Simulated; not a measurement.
## Sn2S3 (Ottemannite): given cell or relaxed cell?

How far does the choice of cell move the gap? The case is Sn2S3 (Ottemannite).

Calculated with an electronic-structure code; r2SCAN, HSE06 and G0W0, plane waves, PAW.

## 1. The structure

Symmetry: Pnma, No. 62, orthorhombic system. The conventional cell has a = 8.878 Å, b = 3.751 Å, c = 14.020 Å, α = 90.00°, β = 90.00°, γ = 90.00°. Nearest to Sn lie 6 S at 2.50 to 2.60 Å. Nearest to Sn lie 4 S at 2.65 to 3.14 Å. Nearest to S lie 4 Sn at 2.57 to 3.14 Å. S has 3 Sn at 2.56 to 2.77 Å nearest. Nearest to S lie 3 Sn at 2.50 to 2.65 Å. Farther neighbours and most contacts between anions are not listed.

The cell and positions come from the Crystallography Open Database and are kept as given unless a step says otherwise. The default PAW set here is soft_2. Its files were made with PBE.

## 2. r2SCAN bands at the given cell

Levels along a band path, at the cheap level, show where the edges lie and whether the meshes to come will hold them.

This step: DFT, r2SCAN, plane waves, PAW.

The input, input.yaml:

```yaml
crystal:
  lattice:
    - [8.878, 0.0, 0.0]
    - [0.0, 3.751, 0.0]
    - [0.0, 0.0, 14.02]
  atoms:
    - { symbol: Sn, position: [0.16494, 0.25, 0.05195] }
    - { symbol: Sn, position: [0.33506, 0.75, 0.55195] }
    - { symbol: Sn, position: [0.66494, 0.25, 0.44805] }
    - { symbol: Sn, position: [0.83506, 0.75, 0.94805] }
    - { symbol: Sn, position: [0.48509, 0.75, 0.16936] }
    - { symbol: Sn, position: [0.01491, 0.25, 0.66936] }
    - { symbol: Sn, position: [0.98509, 0.75, 0.33064] }
    - { symbol: Sn, position: [0.51491, 0.25, 0.83064] }
    - { symbol: S, position: [0.98047, 0.75, 0.1064] }
    - { symbol: S, position: [0.51953, 0.25, 0.6064] }
    - { symbol: S, position: [0.48047, 0.75, 0.3936] }
    - { symbol: S, position: [0.01953, 0.25, 0.8936] }
    - { symbol: S, position: [0.33879, 0.75, 0.99524] }
    - { symbol: S, position: [0.16121, 0.25, 0.49524] }
    - { symbol: S, position: [0.83879, 0.75, 0.50476] }
    - { symbol: S, position: [0.66121, 0.25, 0.00476] }
    - { symbol: S, position: [0.28631, 0.25, 0.21246] }
    - { symbol: S, position: [0.21369, 0.75, 0.71246] }
    - { symbol: S, position: [0.78631, 0.25, 0.28754] }
    - { symbol: S, position: [0.71369, 0.75, 0.78754] }
kpoints:
  mp_grid: { grid: [4, 6, 2] }
  band_path:
    path:
      - [[0.0, 0.0, 0.0], [0.5, 0.0, 0.0], [0.5, 0.5, 0.0], [0.0, 0.5, 0.0], [0.0, 0.0, 0.0], [0.0, 0.0, 0.5], [0.5, 0.0, 0.5], [0.5, 0.5, 0.5], [0.0, 0.5, 0.5], [0.0, 0.0, 0.5]]
      - [[0.5, 0.0, 0.0], [0.5, 0.0, 0.5]]
      - [[0.0, 0.5, 0.0], [0.0, 0.5, 0.5]]
      - [[0.5, 0.5, 0.0], [0.5, 0.5, 0.5]]
    npoints: 10
hamiltonian:
  xc: r2scan
scf:
  occupations: { method: fermi_dirac, width: 0.02 }
  n_extra_bands: 10
output:
  eigenvalues: true
  forces: true
  stress: true
```

On the command line:

```
$ dft run input.yaml --threads 24 --pin off --max-ram 82944MiB --backend cuda --events-out ev --progress --plain --runs-dir out --devices 1 --max-vram 78GiB
```

Numbers of over 12 decimals in the logs are rounded to 6 here.

The log of the run:

```text
scf.n_extra_bands = 10 over 92 filled bands (N_el = 184.0): the run solves 102 bands
GPUs: using 1 of 1 available (devices: 1).
Engine: dft, aarch64-unknown-linux-gnu
Pseudopotentials: kind: paw
Pseudopotential: Sn, paw, valence charge 14, recommended cutoff 500 eV (meta_gga), Sn.paw
Pseudopotential: S, paw, valence charge 6, recommended cutoff 500 eV (meta_gga), S.paw
Functional definition: r2SCAN
  parameter k0 = 0.174
  parameter k1 = 0.065
  parameter a1 = 4.9479
  exchange = r2scan_x(k0 = k0, k1 = k1, a1 = a1)
  correlation = r2scan_c
device memory: the entry about to start is reckoned to put 22.6 GiB on a device that reports 175.8 GiB free (of which the cap on the GPU budget leaves the run 78.0 GiB)
GPU FFT provider: cuFFT
GPU libraries: cuBLAS 13.8.1, cuFFT 12.4.0, cuSOLVER 12.3.2
GPU matrix products: emulated (plane waves: as basis.precision tells), large ones in fixed point in workspaces of 1.00 GiB
Crystal: 20 atoms, lattice volume = 466.885 Å³
Basis set: ecut = 500 eV, 11863 PW (Γ), exchange–correlation on 288×120×432 points (64 copies of the dense FFT grid, shifted against one another)
Bands: 102, of which v1, the nominal top of the filled ones, is band 92 counted from 1 (91 counted from 0)
Symmetry: 8 space group operations
Space group: Pnma (ITA 62), of the structure as read, at distance tolerance 7.8e-5 Å
k-points: 24 of 48
Non-local potential: Sn, projectors of the file, l = 0: 2, l = 1: 2, l = 2: 2, l = 3: 2
Non-local potential: S, projectors of the file, l = 0: 2, l = 1: 2, l = 2: 2
PAW form: soft (Blöchl's): semilocal exchange-correlation on the pseudo side does not see the compensation charge
PAW frozen core: Sn, regenerated for the run's functional (the file was generated under x = pbe(κ = 0.804, μ = 0.219515), c = pbe(β = 0.066725))
PAW frozen core: S, regenerated for the run's functional (the file was generated under x = pbe(κ = 0.804, μ = 0.219515), c = pbe(β = 0.066725))
PAW one-centre angular grid: Sn, 590 points (default); XC on 249 of its mesh's 2787 points in the sphere
PAW one-centre angular grid: S, 302 points (default); XC on 160 Gauss nodes
Initial density: superposition of atomic densities (neutral atoms: chi_scale 0, normalization atom), corrected by the library's trained network
Initial wavefunctions: pseudopotential atomic-orbital guess
GPU buffer pool allocated for 233280 grid points (all kernels)
GPU transforms: local potential: pruned to the plane-wave sphere, on 72×27×108; band sums: pruned to the plane-wave sphere, on 72×30×108
Functional: x = r2scan, c = r2scan; τ floored in thin density (d = 2e-4 eV/Å³)
[...]
SCF iter   7: F=—  HF=-59188.592386 eV  |F-HF|=—  |Δ(HF+E_count)|=   2.17e-7  Δρ=6.90e-6  dr2=3.67e-7  dr2_τ=1.20e-8  ethr=4.45e-9  ⟨swp⟩=2.0  Hψ=3091  notcnv=0  defer=122
SCF iter   8: F=-59188.592386 eV  HF=-59188.592386 eV  |F-HF|=4.84e-9  |Δ(HF+E_count)|=   8.97e-8  Δρ=1.95e-6  dr2=2.86e-8  dr2_τ=2.11e-9  ethr=5.43e-11  ⟨swp⟩=11.4  Hψ=12676  notcnv=0
SCF 1 converged in 8 iterations: F = -59188.592386 eV  dr2 = 2.86e-8
[...]
concurrent solve slots: 21 of 24 are kept, ahead of what memory takes: no pass of the eigensolver takes more rounds on 21
device memory: the entry about to start is reckoned to put 16.0 GiB on a device that reports 175.8 GiB free (of which the cap on the GPU budget leaves the run 78.0 GiB)
NSCF: frozen V_eff on 124 k-points
SCF converged after 8 iterations
Free energy (F): -59188.592386 eV
Harris-Foulkes:  -59188.592386 eV  (|F-HF|=4.84e-9)
Internal energy: -59188.592386 eV  (E = F + TS)
E sigma→0 (E₀):  -59188.592386 eV
Fermi energy:    7.968689 eV
--- Per-component energies (eV) ---
  E_band       = -997.728089
  E_kinetic    = 2769.510996
  E_local      = -10428.412770  (includes V_loc(G=0)·N_el)
  E_nonlocal   = 84.607367
  E_hartree    = 5712.498973
  E_xc         = -4094.185917
  E_vxc        = -1961.428270  (∫ρ·V_xc dr)
  E_paw        = -40601.482799  (= ΣΔE_a)
  E_vpaw       = -2990.948771  (= ΣTr[D̂ρ^β])
  E_aug_tail   = 0.000009  (compensation charges beyond the density's cutoff)
  E_vtau       = 103.944896  (kinetic-family band-sum trace: ∫τ·v_τ [+ j·A + Jᵃ·Aᵃ] dr)
  E_ewald      = -12635.693603
  E_core_change = 4.565358  (= ΣΔE_core)
  E_smearing   = -0.000000  (= −TS)
  E_closure    = -0.000000  (closes the sum)
  Σ components = -59188.592386   (vs F -59188.592386, Δ=0.00e0)
--- Forces (eV/Å), atoms counted from 1 ---
  atom   1  Sn    -0.03047829     0.00000000    -0.04297193
  atom   2  Sn     0.03047829     0.00000000    -0.04297193
  atom   3  Sn    -0.03047829     0.00000000     0.04297193
  atom   4  Sn     0.03047829     0.00000000     0.04297193
  atom   5  Sn    -0.11059744    -0.00000000    -0.02422239
  atom   6  Sn     0.11059744     0.00000000    -0.02422239
  atom   7  Sn    -0.11059744    -0.00000000     0.02422239
  atom   8  Sn     0.11059744     0.00000000     0.02422239
[...]
atom  17  S      0.10066722    -0.00000000     0.03413813
  atom  18  S     -0.10066722     0.00000000     0.03413813
  atom  19  S      0.10066722    -0.00000000    -0.03413813
  atom  20  S     -0.10066722     0.00000000    -0.03413813
  max |Σ_I F_I| component: 9.71e-17 eV/Å
--- Stress (GPa, compression-positive) ---
        1.433203       0.000000       0.000000
        0.000000       1.559002       0.000000
        0.000000       0.000000       1.418295
  P = ⅓ Tr σ = 1.4702 GPa (14.702 kbar)
--- Band table (eV; the first three rows and the last of 24) ---
  k-point 0: bands = [... 88 lower, 6.2511, 6.7331, 7.4731, 7.5369, 8.6405, 8.8013, 8.9180, 9.2163, ... 6 higher]
  k-point 1: bands = [... 88 lower, 6.3922, 6.3922, 7.5214, 7.5214, 8.4453, 8.4453, 9.1940, 9.1940, ... 6 higher]
  k-point 2: bands = [... 88 lower, 6.5777, 6.7445, 7.1043, 7.2104, 9.0286, 9.0741, 9.5119, 9.7796, ... 6 higher]
  k-point 23: bands = [... 88 lower, 6.2002, 6.2002, 6.2002, 6.2002, 8.8952, 8.8952, 8.8952, 8.8952, ... 6 higher]
```

Elapsed: 4.4 s, on 1 × NVIDIA GB200 (shared by 2 runs) with 24 threads of Arm Neoverse V2, shared host; peak memory 1.7 GiB.

In the SCF lines HF is the Harris–Foulkes energy and dr2 the Hartree energy of the density residual, in eV; the loop may stop once dr2 is under the threshold and the program's other checks hold. Hψ counts applications of the Hamiltonian.

Numbers from this step:

```
pressure             : 1.470 GPa
filled bands         : 92
gap                  : 0.8298 eV
valence top at       : k = (0.100, 0.000, 0.000)
conduction bottom at : T
least direct gap     : 0.9166 eV
```

The gap is indirect, with the least direct gap 0.09 eV higher.

## 3. Relaxing cell and ions

Gaps follow bond lengths, so the structure is brought to rest first.

input.yaml, as its differences from that of step 2:

```diff
@@ -27,10 +27,3 @@
 kpoints:
-  mp_grid: { grid: [4, 6, 2] }
-  band_path:
-    path:
-      - [[0.0, 0.0, 0.0], [0.5, 0.0, 0.0], [0.5, 0.5, 0.0], [0.0, 0.5, 0.0], [0.0, 0.0, 0.0], [0.0, 0.0, 0.5], [0.5, 0.0, 0.5], [0.5, 0.5, 0.5], [0.0, 0.5, 0.5], [0.0, 0.0, 0.5]]
-      - [[0.5, 0.0, 0.0], [0.5, 0.0, 0.5]]
-      - [[0.0, 0.5, 0.0], [0.0, 0.5, 0.5]]
-      - [[0.5, 0.5, 0.0], [0.5, 0.5, 0.5]]
-    npoints: 10
+  mp_grid: { grid: [2, 6, 2] }
 hamiltonian:
@@ -39,6 +32,5 @@
   occupations: { method: fermi_dirac, width: 0.02 }
-  n_extra_bands: 10
-output:
-  eigenvalues: true
-  forces: true
-  stress: true
+relax:
+  f_tol: 0.01
+  max_steps: 60
+  cell: {}
```

The log of the run:

```text
[...]
GPUs: using 1 of 1 available (devices: 1).
[...]
Crystal: 20 atoms, lattice volume = 466.885 Å³
Basis set: ecut = 500 eV, 11863 PW (Γ), exchange–correlation on 288×120×432 points (64 copies of the dense FFT grid, shifted against one another)
Bands: 112, of which v1, the nominal top of the filled ones, is band 92 counted from 1 (91 counted from 0)
Symmetry: 8 space group operations
[...]
k-points: 16 of 24
[...]
SCF iter   1: F=—  HF=-59188.439401 eV  |F-HF|=—  |Δ(HF+E_count)|=         —  Δρ=6.36e-3  dr2=1.93e-1  dr2_τ=8.35e-2  ethr=1.77e-3  ⟨swp⟩=6.8  Hψ=7401  notcnv=0  defer=73
[...]
SCF iter   3: F=—  HF=-59188.597354 eV  |F-HF|=—  |Δ(HF+E_count)|=   1.25e-3  Δρ=8.89e-4  dr2=2.92e-3  dr2_τ=2.17e-4  ethr=2.55e-5  ⟨swp⟩=2.1  Hψ=2173  notcnv=0  defer=146
automatic band count: iteration 3 solves 106 bands in place of 112: the levels show a gap, and the empty bands left out lie too high to hold charge; the band table lists the bands solved (type scf.n_extra_bands for more)
[...]
SCF 1 converged in 8 iterations: F = -59188.597581 eV  dr2 = 2.84e-8
[...]
relax step   1: F+E_penalty+E_count = -59188.59758106 eV  Δ(F+E_penalty+E_count) = +0.000e0 eV  max|allowed force component| = 1.102e-1 eV/Å  Δτ_max = 0.0000 Å  P = +1.466 GPa  Ω = 466.885 Å³  (8 SCF iters, dr2 threshold 1.00e-7 eV, accepted)
[...]
SCF 2 converged in 8 iterations: F = -59188.513459 eV  dr2 = 1.64e-6
[...]
SCF 3 converged in 10 iterations: F = -59188.714289 eV  dr2 = 1.00e-10
[...]
SCF 4 converged in 7 iterations: F = -59188.727169 eV  dr2 = 6.38e-8
[...]
SCF 5 converged in 7 iterations: F = -59188.730821 eV  dr2 = 2.89e-8
[...]
SCF 6 converged in 7 iterations: F = -59188.735500 eV  dr2 = 3.55e-8
[...]
SCF 7 converged in 7 iterations: F = -59188.735827 eV  dr2 = 1.57e-9
[...]
SCF 8 converged in 6 iterations: F = -59188.735860 eV  dr2 = 1.68e-8
[...]
SCF 9 converged in 5 iterations: F = -59188.739074 eV  dr2 = 5.50e-11
[...]
SCF converged after 5 iterations
[...]
--- Relaxed structure (8 steps of the walk, 7 accepted, 1 SCFs on fresh bases) ---
  F+E_penalty+E_count = -59188.73907416 eV   max|allowed force component| = 4.314e-3 eV/Å   (the final SCF, on the basis selected at the relaxed cell)
  cell:  # Å, volume = 497.3645 Å³
    - [9.170725, 0.0, 0.0]
    - [0.0, 3.761847, 0.0]
    - [0.0, 0.0, 14.416836]
  atoms:
    - { symbol: Sn, position: [0.158565, 0.250000, 0.051288] }
    - { symbol: Sn, position: [0.341435, 0.750000, 0.551288] }
    - { symbol: Sn, position: [0.658565, 0.250000, 0.448712] }
    - { symbol: Sn, position: [0.841435, 0.750000, 0.948712] }
    - { symbol: Sn, position: [0.466361, 0.750000, 0.165574] }
    - { symbol: Sn, position: [0.033639, 0.250000, 0.665574] }
    - { symbol: Sn, position: [0.966361, 0.750000, 0.334426] }
    - { symbol: Sn, position: [0.533639, 0.250000, 0.834426] }
    - { symbol: S, position: [0.978920, 0.750000, 0.104292] }
    - { symbol: S, position: [0.521080, 0.250000, 0.604292] }
    - { symbol: S, position: [0.478920, 0.750000, 0.395708] }
    - { symbol: S, position: [0.021080, 0.250000, 0.895708] }
    - { symbol: S, position: [0.331038, 0.750000, 0.998343] }
    - { symbol: S, position: [0.168962, 0.250000, 0.498343] }
    - { symbol: S, position: [0.831038, 0.750000, 0.501657] }
    - { symbol: S, position: [0.668962, 0.250000, 0.00165704] }
    - { symbol: S, position: [0.277889, 0.250000, 0.208764] }
    - { symbol: S, position: [0.222111, 0.750000, 0.708764] }
    - { symbol: S, position: [0.777889, 0.250000, 0.291236] }
    - { symbol: S, position: [0.722111, 0.750000, 0.791236] }
```

The job ended after 7.5 s (1 × NVIDIA GB200 (shared by 2 runs) with 24 threads; peak memory 1.3 GiB; 54 s of CPU time).

Relaxation path:

```tsv
step	energy less that of the first step (eV)	largest force component (eV/Å)	pressure (GPa)	volume (Å³)
1	0.0000	0.1102	1.47	466.89
2	0.0841	0.3901	-0.94	519.69
3	-0.1167	0.1002	-0.05	490.69
4	-0.1296	0.0748	-0.10	494.50
5	-0.1332	0.0776	0.28	496.25
6	-0.1379	0.0202	-0.02	496.99
7	-0.1382	0.0200	0.01	497.31
8	-0.1383	0.0043	0.00	497.36
9	-0.1415	0.0043	0.00	497.36
```

The log counts 1 steps on a newly chosen plane-wave basis, not all of them marked here; energy and pressure can jump at such steps. Relaxation step 2 was tried and not accepted.

The run keeps the 8 symmetry operations that it works with, so distortions that break them were not tested.

```tsv
conventional cell, symmetrised	before	after	change
a (Å)	8.878	9.171	+3.3 %
b (Å)	3.751	3.762	+0.3 %
c (Å)	14.020	14.417	+2.8 %
volume (Å³/atom)	23.34	24.87	+6.5 %
```

The atoms that moved most (Å, as changes of fractional coordinates times the final cell):

```tsv
atom	dx	dy	dz	length
Sn8	0.172	0.000	0.055	0.180
Sn7	-0.172	0.000	0.055	0.180
Sn5	-0.172	0.000	-0.055	0.180
Sn6	0.172	0.000	-0.055	0.180
S18	0.077	0.000	-0.053	0.094
S17	-0.077	0.000	-0.053	0.094
S20	0.077	0.000	0.053	0.094
S19	-0.077	0.000	0.053	0.094
```

## 4. r2SCAN at the relaxed cell

The input, input.yaml:

```yaml
crystal:
  lattice:
    - [9.1707245807, 0.0, 0.0]
    - [0.0, 3.7618470106, 0.0]
    - [0.0, 0.0, 14.416836356]
  atoms:
    - { symbol: Sn, position: [0.1585654037, 0.25, 0.0512875689] }
    - { symbol: Sn, position: [0.3414345963, 0.75, 0.5512875689] }
    - { symbol: Sn, position: [0.6585654037, 0.25, 0.4487124311] }
    - { symbol: Sn, position: [0.8414345963, 0.75, 0.9487124311] }
    - { symbol: Sn, position: [0.4663614077, 0.75, 0.1655741293] }
    - { symbol: Sn, position: [0.0336385923, 0.25, 0.6655741293] }
    - { symbol: Sn, position: [0.9663614077, 0.75, 0.3344258707] }
    - { symbol: Sn, position: [0.5336385923, 0.25, 0.8344258707] }
    - { symbol: S, position: [0.9789198544, 0.75, 0.1042923752] }
    - { symbol: S, position: [0.5210801456, 0.25, 0.6042923752] }
    - { symbol: S, position: [0.4789198544, 0.75, 0.3957076248] }
    - { symbol: S, position: [0.0210801456, 0.25, 0.8957076248] }
    - { symbol: S, position: [0.3310377337, 0.75, 0.9983429634] }
    - { symbol: S, position: [0.1689622663, 0.25, 0.4983429634] }
    - { symbol: S, position: [0.8310377337, 0.75, 0.5016570366] }
    - { symbol: S, position: [0.6689622663, 0.25, 0.0016570366] }
    - { symbol: S, position: [0.2778888296, 0.25, 0.2087642541] }
    - { symbol: S, position: [0.2221111704, 0.75, 0.7087642541] }
    - { symbol: S, position: [0.7778888296, 0.25, 0.2912357459] }
    - { symbol: S, position: [0.7221111704, 0.75, 0.7912357459] }
kpoints:
  mp_grid: { grid: [4, 6, 2] }
  band_path:
    path:
      - [[0.0, 0.0, 0.0], [0.5, 0.0, 0.0], [0.5, 0.5, 0.0], [0.0, 0.5, 0.0], [0.0, 0.0, 0.0], [0.0, 0.0, 0.5], [0.5, 0.0, 0.5], [0.5, 0.5, 0.5], [0.0, 0.5, 0.5], [0.0, 0.0, 0.5]]
      - [[0.5, 0.0, 0.0], [0.5, 0.0, 0.5]]
      - [[0.0, 0.5, 0.0], [0.0, 0.5, 0.5]]
      - [[0.5, 0.5, 0.0], [0.5, 0.5, 0.5]]
    npoints: 10
hamiltonian:
  xc: r2scan
scf:
  occupations: { method: fermi_dirac, width: 0.02 }
  n_extra_bands: 10
output:
  eigenvalues: true
  forces: true
  stress: true
```

The log of the run:

```text
[...]
GPUs: using 1 of 1 available (devices: 1).
[...]
GPU FFT provider: cuFFT
GPU libraries: cuBLAS 13.8.1, cuFFT 12.4.0, cuSOLVER 12.3.2
[...]
Crystal: 20 atoms, lattice volume = 497.364 Å³
Basis set: ecut = 500 eV, 12589 PW (Γ), exchange–correlation on 288×120×432 points (64 copies of the dense FFT grid, shifted against one another)
[...]
k-point 0: bands = [... 88 lower, 5.4111, 5.8698, 6.4949, 6.5252, 7.8021, 7.8993, 8.0623, 8.3491, ... 6 higher]
  k-point 1: bands = [... 88 lower, 5.5820, 5.5820, 6.5202, 6.5202, 7.6569, 7.6569, 8.3037, 8.3037, ... 6 higher]
  k-point 2: bands = [... 88 lower, 5.7008, 5.8511, 6.2755, 6.2889, 8.2007, 8.2582, 8.6213, 8.8609, ... 6 higher]
  k-point 23: bands = [... 88 lower, 5.3879, 5.3879, 5.3879, 5.3879, 8.0023, 8.0023, 8.0023, 8.0023, ... 6 higher]
[key lines of the parts left out:]
SCF converged after 8 iterations
Free energy (F): -59188.735025 eV
Fermi energy:    7.068575 eV
P = ⅓ Tr σ = 0.0050 GPa (0.050 kbar)
```

The job ended after 5.5 s (1 × NVIDIA GB200 (shared by 2 runs) with 24 threads; peak memory 1.8 GiB; 55 s of CPU time).

This step gave:

| Quantity | Value |
| --- | --- |
| pressure | 0.004992 GPa |
| gap | 1.016 eV |
| valence top at | k = (0.150, 0.000, 0.000) |
| conduction bottom at | U |
| least direct gap | 1.131 eV |

The gap is indirect, with the least direct gap 0.11 eV higher.

## 5. HSE06 at the relaxed cell

HSE06 mixes in a quarter of exact exchange at short range. Exchange couples all pairs of k points, which makes a full band path dear, so levels are read on the mesh and at chosen points.

This step: DFT, HSE06, plane waves, PAW.

input.yaml, as its differences from that of step 4:

```diff
@@ -27,14 +27,21 @@
 kpoints:
-  mp_grid: { grid: [4, 6, 2] }
+  mp_grid: { grid: [2, 4, 2] }
   band_path:
     path:
-      - [[0.0, 0.0, 0.0], [0.5, 0.0, 0.0], [0.5, 0.5, 0.0], [0.0, 0.5, 0.0], [0.0, 0.0, 0.0], [0.0, 0.0, 0.5], [0.5, 0.0, 0.5], [0.5, 0.5, 0.5], [0.0, 0.5, 0.5], [0.0, 0.0, 0.5]]
-      - [[0.5, 0.0, 0.0], [0.5, 0.0, 0.5]]
-      - [[0.0, 0.5, 0.0], [0.0, 0.5, 0.5]]
-      - [[0.5, 0.5, 0.0], [0.5, 0.5, 0.5]]
-    npoints: 10
+      - [0.0, 0.0, 0.0]
+      - [0.5, 0.0, 0.0]
+      - [0.5, 0.5, 0.0]
+      - [0.0, 0.5, 0.0]
+      - [0.0, 0.0, 0.5]
+      - [0.5, 0.0, 0.5]
+      - [0.5, 0.5, 0.5]
+      - [0.0, 0.5, 0.5]
+      - [0.1, 0.0, 0.0]
+      - [0.0, 0.0, 0.45]
+      - [0.15, 0.0, 0.0]
+    npoints: 1
 hamiltonian:
-  xc: r2scan
+  xc: hse06
 scf:
-  occupations: { method: fermi_dirac, width: 0.02 }
+  occupations: { method: fixed }
   n_extra_bands: 10
@@ -42,3 +49 @@
   eigenvalues: true
-  forces: true
-  stress: true
```

The log of the run:

```text
[...]
GPUs: using 1 of 1 available (devices: 1).
[...]
davidson cushion auto → on  (no smearing: the cushion is to keep the highest requested band from converging to the state above it; pin scf.eigensolver.cushion to override)
[...]
Crystal: 20 atoms, lattice volume = 497.364 Å³
Basis set: ecut = 420 eV, 9759 PW (Γ)
Bands: 102, of which v1, the nominal top of the filled ones, is band 92 counted from 1 (91 counted from 0)
Symmetry: 8 space group operations
[...]
k-points: 12 of 16
[...]
Frozen-core exchange: fock
SCF iter   1: F=—  HF=-59065.657865 eV  |F-HF|=—  |Δ(HF+E_count)|=         —  Δρ=5.51e-3  dr2=1.08e-1  ethr=1.45e-7  ⟨swp⟩=9.9  Hψ=8081  notcnv=0
[...]
hybrid outer 1: dexx = +7.604e-2 eV, tail = 5.48e-4 eV
[...]
SCF 3 converged in 5 iterations: F = -59065.685235 eV  dr2 = 4.10e-8
hybrid outer 2: dexx = +1.346e-5 eV, tail = 4.32e-7 eV, Δε = 3.24e-3 eV (about 1.38e-4 eV left of the loop's levels)
[...]
--- Band table (eV; the first three rows and the last of 12) ---
[...]
```

It took 26 s on 1 × NVIDIA GB200 (shared by 2 runs) with 24 threads; peak memory 3.1 GiB.

Numbers from this step:

| Quantity | Value |
| --- | --- |
| gap | 1.441 eV |
| valence top at | v' |
| conduction bottom at | U |
| least direct gap | 1.542 eV |

The gap stands +0.42 eV against r2SCAN.

(Continued in part 2 of 2.)

[Paths, hosts, dates, memory and timing lines, banners, echoed tables and standing remarks are left out of the program output.]

[Logs are printed without paths, hosts, clocks, repeated set-up lines and the standing remarks that a program may print on its own settings, such as how far it seeks lower states.]

[Runs of the session that timed out or met a known fault of the program may be left out.]

[Cells called generated may have been cut or substituted from an entry of the Crystallography Open Database or the Materials Project.]

[Hosts, paths, dates, database ids (printed as entryN), source tags and the programs' standing remarks are cut or masked in the printed files.]
